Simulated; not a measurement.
# SrWO4 (I4_1/a): a sound gap and some common mistakes

How do typical input mistakes show in the output? The test case is SrWO4 (I4_1/a).

Calculated with an electronic-structure code; DFT, LDA, plane waves, PAW.

**1. The structure**

It takes space group I4_1/a (No. 88, tetragonal). Conventional cell: a = 5.440 Å, b = 5.440 Å, c = 11.940 Å, α = 90.00°, β = 90.00°, γ = 90.00°. Sr has 8 O at 2.58 to 2.62 Å nearest. W has 4 O at 1.80 Å nearest. Nearest to O lie 1 W at 1.80 Å and 2 Sr at 2.58 to 2.62 Å. Farther neighbours and most contacts between anions are not listed.

The cell and positions are those that the Materials Project relaxed with its own functionals (PBE, PBE+U or r2SCAN), kept fixed. Spin-orbit coupling is left out unless a step names it. The default PAW set here is soft_2. Its files were made with PBE.

**2. The sound run: LDA bands**

The cheap functional maps the bands first; the places of the edges decide which points the dearer methods must see.

Input file input.yaml:

```yaml
crystal:
  lattice:
    - [-2.7201121709, 2.7201121709, 5.9699255756]
    - [2.7201121709, -2.7201121709, 5.9699255756]
    - [2.7201121709, 2.7201121709, -5.9699255756]
  atoms:
    - { symbol: Sr, position: [0.75, 0.25, 0.5] }
    - { symbol: Sr, position: [0.0, 0.0, 0.0] }
    - { symbol: W, position: [0.25, 0.75, 0.5] }
    - { symbol: W, position: [0.5, 0.5, 0.0] }
    - { symbol: O, position: [0.44084291, 0.81857378, 0.09339807] }
    - { symbol: O, position: [0.56857378, 0.97517571, 0.87773087] }
    - { symbol: O, position: [0.09744484, 0.69084291, 0.12226913] }
    - { symbol: O, position: [0.72517571, 0.34744484, 0.90660193] }
    - { symbol: O, position: [0.02482429, 0.90255516, 0.59339807] }
    - { symbol: O, position: [0.65255516, 0.55915709, 0.37773087] }
    - { symbol: O, position: [0.18142622, 0.27482429, 0.62226913] }
    - { symbol: O, position: [0.30915709, 0.43142622, 0.40660193] }
kpoints:
  mp_grid: { grid: [6, 6, 6] }
  band_path:
    path:
      - [[0.0, 0.0, 0.0], [0.0, 0.0, 0.5], [0.25, 0.25, 0.25], [0.0, 0.5, 0.0], [0.0, 0.0, 0.0], [0.5, 0.5, -0.5], [0.30190101, 0.69809899, -0.30190101]]
      - [[-0.30190101, 0.30190101, 0.30190101], [0.0, 0.0, 0.0]]
      - [[0.0, 0.0, 0.5], [-0.10380202, 0.10380202, 0.5]]
      - [[0.5, 0.5, -0.10380202], [0.5, 0.5, -0.5]]
    npoints: 10
hamiltonian:
  xc: lda
scf:
  occupations: { method: fermi_dirac, width: 0.02 }
  n_extra_bands: 8
output:
  eigenvalues: true
  write_density: true
  write_potential: true
  elf: true
  volumetric_format: npy
```

Launch:

```bash
$ dft run input.yaml --threads 3 --pin off --max-ram 92160MiB --backend cuda --events-out ev --progress --plain --runs-dir out --devices 1 --max-vram 13GiB
```

Numbers of over 12 decimals in the logs are rounded to 6 here.

Output:

```text
scf.n_extra_bands = 8 over 48 filled bands (N_el = 96.0): the run solves 56 bands
GPUs: using 1 of 1 available (devices: 1).
Engine: dft, x86_64-unknown-linux-gnu
Pseudopotentials: kind: paw
Pseudopotential: Sr, paw, valence charge 10, recommended cutoff 420 eV (normal), Sr.paw
Pseudopotential: W, paw, valence charge 14, recommended cutoff 420 eV (normal), W.paw
Pseudopotential: O, paw, valence charge 6, recommended cutoff 420 eV (normal), O.paw
Functional definition: SPW92
  exchange = slater_x
  correlation = pw_c
device memory: the entry about to start is reckoned to put 5.6 GiB on a device that reports 39.2 GiB free (of which the cap on the GPU budget leaves the run 13.0 GiB)
GPU FFT provider: cuFFT
GPU libraries: cuBLAS 13.8.2, cuFFT 12.4.0, cuSOLVER 12.3.4
Crystal: 12 atoms, lattice volume = 176.686 Å³
Basis set: ecut = 420 eV, 3435 PW (Γ)
Bands: 56, of which v1, the nominal top of the filled ones, is band 48 counted from 1 (47 counted from 0)
Symmetry: 8 space group operations
Space group: I41/a (ITA 88), of the structure as read, at distance tolerance 5.6e-5 Å
k-points: 36 of 216
Non-local potential: Sr, projectors of the file, l = 0: 3, l = 1: 2, l = 2: 2
Non-local potential: W, projectors of the file, l = 0: 3, l = 1: 2, l = 2: 2, l = 3: 1
Non-local potential: O, projectors of the file, l = 0: 2, l = 1: 2, l = 2: 1
PAW form: soft (Blöchl's): semilocal exchange-correlation on the pseudo side does not see the compensation charge
PAW frozen core: Sr, regenerated for the run's functional, and the local potential with it (the file was generated under x = pbe(κ = 0.804, μ = 0.219515), c = pbe(β = 0.066725))
PAW frozen core: W, regenerated for the run's functional, and the local potential with it (the file was generated under x = pbe(κ = 0.804, μ = 0.219515), c = pbe(β = 0.066725))
PAW frozen core: O, regenerated for the run's functional, and the local potential with it (the file was generated under x = pbe(κ = 0.804, μ = 0.219515), c = pbe(β = 0.066725))
PAW one-centre angular grid: Sr, 110 points (default); XC on 64 Gauss nodes
PAW one-centre angular grid: W, 590 points (default); XC on 64 Gauss nodes
PAW one-centre angular grid: O, 110 points (default); XC on 64 Gauss nodes
Initial density: superposition of atomic densities (neutral atoms: chi_scale 0, normalization atom), corrected by the library's trained network
Initial wavefunctions: pseudopotential atomic-orbital guess
GPU buffer pool allocated for 110592 grid points (all kernels)
GPU transforms: local potential and band sums: pruned to the plane-wave sphere, on 48×48×48
Functional: x = slater, c = lda
SCF iter   1: F=—  HF=-31602.610202 eV  |F-HF|=—  |Δ(HF+E_count)|=         —  Δρ=1.77e-2  dr2=5.38e-1  ethr=1.77e-3  ⟨swp⟩=8.8  Hψ=9388  notcnv=0
preconditioner: auto → Resta (q_TF=auto, 2.465 Å⁻¹)  ε∞=5.0  [insulator: Δε(μ)=4.120 eV  Ē_g=12.234 eV  σ=0.020 eV  W_gap=1.00  n_scr=36 (ndim 8)  ℏωp=24.4 eV  f_vac=0.051  D(μ)=0.00/eV (n_scr^D=0)  ε∞_Penn≈5.0]
SCF iter   2: F=—  HF=-31602.510943 eV  |F-HF|=—  |Δ(HF+E_count)|=   9.93e-2  Δρ=7.28e-3  dr2=9.08e-2  ethr=5.61e-4  ⟨swp⟩=2.9  Hψ=3763  notcnv=0  defer=143
SCF iter   3: F=—  HF=-31602.493778 eV  |F-HF|=—  |Δ(HF+E_count)|=   1.72e-2  Δρ=2.42e-3  dr2=9.60e-3  ethr=9.46e-5  ⟨swp⟩=2.0  Hψ=2878  notcnv=0  defer=143
SCF iter   4: F=—  HF=-31602.491118 eV  |F-HF|=—  |Δ(HF+E_count)|=   2.66e-3  Δρ=4.03e-4  dr2=3.16e-4  ethr=1.00e-5  ⟨swp⟩=2.8  Hψ=2931  notcnv=0  defer=143
SCF iter   5: F=—  HF=-31602.491091 eV  |F-HF|=—  |Δ(HF+E_count)|=   2.69e-5  Δρ=9.80e-5  dr2=2.95e-5  ethr=3.29e-7  ⟨swp⟩=2.9  Hψ=3998  notcnv=0  defer=143
SCF iter   6: F=—  HF=-31602.491473 eV  |F-HF|=—  |Δ(HF+E_count)|=   3.81e-4  Δρ=2.79e-5  dr2=1.21e-6  ethr=3.08e-8  ⟨swp⟩=2.5  Hψ=3140  notcnv=0  defer=143
SCF iter   7: F=-31602.491473 eV  HF=-31602.491473 eV  |F-HF|=1.50e-8  |Δ(HF+E_count)|=   4.83e-7  Δρ=4.46e-6  dr2=4.38e-8  ethr=1.04e-10  ⟨swp⟩=10.4  Hψ=7443  notcnv=0
SCF 1 converged in 7 iterations: F = -31602.491473 eV  dr2 = 4.38e-8
[...]
device memory: the entry about to start is reckoned to put 4.2 GiB on a device that reports 38.7 GiB free (of which the cap on the GPU budget leaves the run 13.0 GiB)
NSCF: frozen V_eff on 94 k-points
SCF converged after 7 iterations
Free energy (F): -31602.491473 eV
Harris-Foulkes:  -31602.491473 eV  (|F-HF|=1.50e-8)
Internal energy: -31602.491473 eV  (E = F + TS)
E sigma→0 (E₀):  -31602.491473 eV
Fermi energy:    8.343168 eV
--- Per-component energies (eV) ---
  E_band       = -797.057956
  E_kinetic    = 2770.752567
  E_local      = -6775.915254  (includes V_loc(G=0)·N_el)
  E_nonlocal   = 822.092861
  E_hartree    = 2281.415857
  E_xc         = -1446.638645
  E_vxc        = -1538.500898  (∫ρ·V_xc dr)
  E_paw        = -22988.218399  (= ΣΔE_a)
  E_vpaw       = -638.343247  (= ΣTr[D̂ρ^β])
  E_aug_tail   = 0.019861  (compensation charges beyond the density's cutoff)
  E_ewald      = -6267.930270
  E_core_change = 1.929949  (= ΣΔE_core)
  E_smearing   = -0.000000  (= −TS)
  E_closure    = -0.000000  (closes the sum)
  Σ components = -31602.491473   (vs F -31602.491473, Δ=0.00e0)
--- Band table (eV; the first three rows and the last of 36) ---
  k-point 0: bands = [... 44 lower, 5.4406, 5.8559, 6.1672, 6.1672, 10.5025, 10.8718, 11.1029, 11.1868, ... 4 higher]
  k-point 1: bands = [... 44 lower, 5.6002, 5.8211, 5.9516, 6.1022, 10.6094, 10.9330, 11.0595, 11.2600, ... 4 higher]
  k-point 2: bands = [... 44 lower, 5.5433, 5.7154, 5.8397, 5.9559, 10.7058, 10.8641, 11.0825, 11.2661, ... 4 higher]
  k-point 35: bands = [... 44 lower, 5.8252, 5.8252, 6.0866, 6.0866, 10.6081, 10.6081, 10.8963, 10.8963, ... 4 higher]
```

The job ended after 25 s (1 × NVIDIA H100 80GB HBM3 (shared by 6 runs) with 3 threads of AMD EPYC 7R13 (Zen 3), shared host; peak memory 1 GiB).

Numbers from this step:

```yaml
filled_bands: 48
gap: 4.335 eV
valence_top_at: Γ
conduction_bottom_at: Γ
least_direct_gap: 4.335 eV
```

The gap is direct, at Γ.

**3. Faulty input 1**

input.yaml, the sections that differ from step 2:

```yaml
kpoints:
  mp_grid: { grid: [6, 6, 6] }
  band_path:
    path:
      - [0.0, 0.0, 0.0]
      - [0.0, 0.0, 0.5]
      - [0.25, 0.25, 0.25]
      - [0.0, 0.5, 0.0]
      - [0.5, 0.5, -0.5]
      - [0.30190101, 0.69809899, -0.30190101]
      - [-0.30190101, 0.30190101, 0.30190101]
      - [-0.10380202, 0.10380202, 0.5]
    npoints: 1
scf:
  occupations: { method: fixed }
  n_extra_bands: 8
  max_iter: 3
output:
  eigenvalues: true
# crystal, hamiltonian: as in step 2
```

Output:

```text
scf.n_extra_bands = 8 over 48 filled bands (N_el = 96.0): the run solves 56 bands
GPUs: using 1 of 1 available (devices: 1).
[... 8 set-up lines left out ...]
device memory: the entry about to start is reckoned to put 5.6 GiB on a device that reports 32.5 GiB free (of which the cap on the GPU budget leaves the run 13.0 GiB)
GPU FFT provider: cuFFT
GPU libraries: cuBLAS 13.8.2, cuFFT 12.4.0, cuSOLVER 12.3.4
Crystal: 12 atoms, lattice volume = 176.686 Å³
Basis set: ecut = 420 eV, 3435 PW (Γ)
Bands: 56, of which v1, the nominal top of the filled ones, is band 48 counted from 1 (47 counted from 0)
[... 2 set-up lines left out ...]
k-points: 36 of 216
[... 12 set-up lines left out ...]
GPU buffer pool allocated for 110592 grid points (all kernels)
GPU transforms: local potential and band sums: pruned to the plane-wave sphere, on 48×48×48
[... 1 set-up line left out ...]
SCF iter   1: F=—  HF=-31602.611702 eV  |F-HF|=—  |Δ(HF+E_count)|=         —  Δρ=1.76e-2  dr2=5.28e-1  ethr=1.77e-3  ⟨swp⟩=11.4  Hψ=22803  notcnv=0
preconditioner: auto → Resta (q_TF=auto, 2.465 Å⁻¹)  ε∞=5.0  [insulator: Δε(μ)=4.120 eV  Ē_g=12.234 eV  n_scr=36 (ndim 8)  ℏωp=24.4 eV  f_vac=0.051  ε∞_Penn≈5.0]
SCF iter   2: F=—  HF=-31602.509670 eV  |F-HF|=—  |Δ(HF+E_count)|=   1.02e-1  Δρ=7.08e-3  dr2=8.21e-2  ethr=5.50e-4  ⟨swp⟩=9.2  Hψ=13790  notcnv=0
SCF iter   3: F=—  HF=-31602.493957 eV  |F-HF|=—  |Δ(HF+E_count)|=   1.57e-2  Δρ=2.38e-3  dr2=8.84e-3  ethr=8.55e-5  ⟨swp⟩=7.1  Hψ=12232  notcnv=0
Error: did not converge after 3 iterations: dr2 = 8.84e-3 (threshold 1.00e-7), under the density mixer `msr1`, which `scf.mixing.algorithm: auto` chose by the deck's other keys (type `scf.mixing.algorithm: msr1` to keep it); at k-index 0, counted from 0 in this SCF's own list of k-points, the highest band that the last eigensolve's fill by count filled, 6.210039 eV, and the lowest that it left empty, 10.542983 eV, la [...]
```

It took 17 s on 1 × NVIDIA H100 80GB HBM3 (shared by 6 runs) with 3 threads; peak memory 0.86 GiB.

Question: What is the fault?

The run stopped without converging, so none of its numbers is a property of the system.

The program's message: “Error: did not converge after 3 iterations: dr2 = 8.84e-3 (threshold 1.00e-7), under the density mixer `msr1`, which `scf.mixing.algorithm: auto` chose by the deck's other keys (type `scf.mixing.algor …”

The fault: too few SCF iterations. The loop ends before the density is self-consistent.

**4. Faulty input 2**

input.yaml, the sections that differ from step 3:

```yaml
kpoints:
  mp_grid: { grid: [1, 1, 1] }
scf:
  occupations: { method: fermi_dirac, width: 0.02 }
  n_extra_bands: 8
# crystal, hamiltonian, output: as in step 3
```

Output:

```text
[...]
GPUs: using 1 of 1 available (devices: 1).
[...]
GPU FFT provider: cuFFT
GPU libraries: cuBLAS 13.8.2, cuFFT 12.4.0, cuSOLVER 12.3.4
Crystal: 12 atoms, lattice volume = 176.686 Å³
Basis set: ecut = 420 eV, 3435 PW (Γ)
Bands: 56, of which v1, the nominal top of the filled ones, is band 48 counted from 1 (47 counted from 0)
[... 1 set-up line left out ...]
[...]
k-points: 1
[...]
GPU buffer pool allocated for 110592 grid points (all kernels)
[...]
SCF iter   1: F=—  HF=-31602.111015 eV  |F-HF|=—  |Δ(HF+E_count)|=         —  Δρ=1.62e-2  dr2=4.17e-1  ethr=1.77e-3  ⟨swp⟩=8.0  Hψ=256  notcnv=0
[...]
SCF iter   7: F=-31602.018213 eV  HF=-31602.018213 eV  |F-HF|=2.18e-10  |Δ(HF+E_count)|=   6.29e-8  Δρ=5.23e-6  dr2=5.62e-8  ethr=1.04e-10  ⟨swp⟩=9.0  Hψ=226  notcnv=0
SCF 1 converged in 7 iterations: F = -31602.018213 eV  dr2 = 5.62e-8
[...]
SCF converged after 7 iterations
Free energy (F): -31602.018213 eV
[...]
Internal energy: -31602.018213 eV  (E = F + TS)
E sigma→0 (E₀):  -31602.018213 eV
Fermi energy:    8.362197 eV
[...]
--- Band table (eV) ---
  k-point 0: bands = [... 44 lower, 5.4671, 5.9000, 6.2093, 6.2093, 10.5012, 10.8818, 11.1030, 11.2005, ... 4 higher]
```

Wall time 9.8 s (1 × NVIDIA H100 80GB HBM3 (shared by 6 runs) with 3 threads); peak memory 0.84 GiB; 2.6 s of CPU time.

It printed:

| Item | Value |
| --- | --- |
| Fermi energy | 8.362 eV |
| gap | 4.292 eV |
| least direct gap | 4.292 eV |

What is the fault?

The run ended normally, though the input holds a fault or crude settings.

The fault: gap read at the zone centre alone. One k point gives a poor density, and only the levels at Γ. The gap by band count reads 4.29 eV against 4.34 eV.

**5. Faulty input 3**

Edit input.yaml of step 4 so:

```diff
@@ -19,7 +19,7 @@
 kpoints:
-  mp_grid: { grid: [1, 1, 1] }
+  mp_grid: { grid: [6, 6, 6] }
 hamiltonian:
-  xc: lda
+  xc: hse
 scf:
-  occupations: { method: fermi_dirac, width: 0.02 }
+  occupations: { method: fixed }
   n_extra_bands: 8
```

Launch:

```bash
$ dft run input.yaml --threads 3 --pin off --max-ram 92160MiB --backend cpu --events-out ev --progress --plain --runs-dir out
```

Output:

```text
Error: YAML parse error: error: line 22 column 7: hamiltonian.xc: unknown variant `hse`, expected one of `lda`, `lda-pw`, `pw92`, `pbe`, `pbesol`, `rpbe`, `revpbe`, `blyp`, `pbe0`, `revpbe0`, `b3lyp`, `b3lyp5`, `hse06`, `wpbeh`, `hiss`, `lc_wpbe`, `cam_b3lyp`, `hf`, `r2scan`, `r2scanh`, `r2scan0`, `r2scan50`
  --> <input>:22:7
   |
20 |   mp_grid: { grid: [6, 6, 6] }
21 | hamiltonian:
22 |   xc: hse
   |       ^ hamiltonian.xc: unknown variant `hse`, expected one of `lda`, `lda-pw`, `pw92`, `pbe`, `pbesol`, `rpbe`, `revpbe`, `blyp`, `pbe0`, `revpbe0`, `b3lyp`, `b3lyp5`, `hse06`, `wpbeh`, `hiss`, `lc_wpbe`, `cam_b3lyp`, `hf`, `r2scan`, `r2scanh`, `r2scan0`, `r2scan50`
23 | scf:
24 |   occupations: { method: fixed }
   |
```

Run time: 0.04 s. Hardware: 3 threads; peak memory 0.026 GiB.

Question: What is wrong here?

The run ended with an error.

The program's message: “Error: YAML parse error: error: line 22 column 7: hamiltonian.xc: unknown variant `hse`, expected one of `lda`, `lda-pw`, `pw92`, `pbe`, `pbesol`, `rpbe`, `revpbe`, `blyp`, `pbe0`, `revpbe0`, `b3lyp`, …”

The fault: a key or word of another program. The word belongs to another program; here the wavefunction cutoff is basis.ecutwfc, the mesh kpoints.mp_grid and the screened hybrid hse06.

**6. Faulty input 4**

Edit input.yaml of step 5 so:

```diff
@@ -20,8 +20,21 @@
   mp_grid: { grid: [6, 6, 6] }
+  band_path:
+    path:
+      - [0.0, 0.0, 0.0]
+      - [0.0, 0.0, 0.5]
+      - [0.25, 0.25, 0.25]
+      - [0.0, 0.5, 0.0]
+      - [0.5, 0.5, -0.5]
+      - [0.30190101, 0.69809899, -0.30190101]
+      - [-0.30190101, 0.30190101, 0.30190101]
+      - [-0.10380202, 0.10380202, 0.5]
+    npoints: 1
 hamiltonian:
-  xc: hse
+  xc: lda
 scf:
-  occupations: { method: fixed }
+  occupations: { method: fermi_dirac, width: 0.05 }
   n_extra_bands: 8
+  max_iter: 60
 output:
   eigenvalues: true
+total_charge: 1
```

Launch:

```bash
$ dft run input.yaml --threads 3 --pin off --max-ram 92160MiB --backend cuda --events-out ev --progress --plain --runs-dir out --devices 1 --max-vram 13GiB
```

Output:

```text
[...]
GPUs: using 1 of 1 available (devices: 1).
[...]
GPU FFT provider: cuFFT
GPU libraries: cuBLAS 13.8.2, cuFFT 12.4.0, cuSOLVER 12.3.4
Crystal: 12 atoms, lattice volume = 176.686 Å³
Basis set: ecut = 420 eV, 3435 PW (Γ)
Bands: 56, of which v1, the nominal top of the filled ones, is band 48 counted from 1 (47 counted from 0)
[... 1 set-up line left out ...]
[...]
k-points: 36 of 216
[...]
GPU buffer pool allocated for 110592 grid points (all kernels)
[...]
SCF iter   1: F=—  HF=-31608.873380 eV  |F-HF|=—  |Δ(HF+E_count)|=         —  Δρ=2.49e-2  dr2=1.70e0  ethr=1.77e-3  ⟨swp⟩=8.3  Hψ=9118  notcnv=0
[...]
SCF iter   8: F=-31608.481154 eV  HF=-31608.481154 eV  |F-HF|=1.21e-9  |Δ(HF+E_count)|=   1.34e-8  Δρ=1.37e-6  dr2=1.78e-9  ethr=7.03e-11  ⟨swp⟩=1.0  Hψ=5243  notcnv=0
SCF 1 converged in 8 iterations: F = -31608.481154 eV  dr2 = 1.78e-9
[...]
NSCF: frozen V_eff on 8 k-points
SCF converged after 8 iterations
Free energy (F): -31608.481154 eV
[...]
Internal energy: -31608.389405 eV  (E = F + TS)
E sigma→0 (E₀):  -31608.435279 eV
Entropy (-TS):   -0.091749 eV (-7.646 meV/atom)
Fermi energy:    5.785186 eV
[...]
--- Band table (eV; the first three rows and the last of 36) ---
  k-point 0: bands = [... 44 lower, 5.2244, 5.5888, 5.8839, 5.8839, 10.3958, 10.7318, 10.9595, 11.0239, ... 4 higher]
  k-point 1: bands = [... 44 lower, 5.3698, 5.5570, 5.6837, 5.8229, 10.4934, 10.7844, 10.9054, 11.0829, ... 4 higher]
  k-point 2: bands = [... 44 lower, 5.3107, 5.4638, 5.5932, 5.6886, 10.5807, 10.7257, 10.9137, 11.0843, ... 4 higher]
  k-point 35: bands = [... 44 lower, 5.5894, 5.5894, 5.8054, 5.8054, 10.5056, 10.5056, 10.7610, 10.7610, ... 4 higher]
```

Elapsed: 14 s, on 1 × NVIDIA H100 80GB HBM3 (shared by 6 runs) with 3 threads; peak memory 0.91 GiB; 12 s of CPU time.

It printed:

```
Fermi energy : 5.785 eV
```

What is the fault?

The run ended normally, though the input holds a fault or crude settings.

The fault: a charged cell. The added or removed charge fills or empties states, and the cell is no longer the neutral crystal; it is another system.

**7. Outcome**

| Item | Value |
| --- | --- |
| sound run | gap 4.34 eV |
| too few SCF iterations | not converged |
| gap read at the zone centre alone | converged, gap 4.29 eV |
| a key or word of another program | refused |
| a charged cell | converged |

In words: 1 of the 4 faulty inputs ran to the end and printed a gap: a normal exit is no proof of a sound input, and warnings, forces and pressure in the log are worth a look.

[Paths, hosts, dates, memory and timing lines, banners, echoed tables and standing remarks are left out of the program output.]

[Logs are printed without paths, hosts, clocks, repeated set-up lines and the standing remarks that a program may print on its own settings, such as how far it seeks lower states.]

[Runs of the session that timed out or met a known fault of the program may be left out.]

[Cells called generated may have been cut or substituted from an entry of the Crystallography Open Database or the Materials Project.]

[Hosts, paths, dates, database ids (printed as entryN), source tags and the programs' standing remarks are cut or masked in the printed files.]
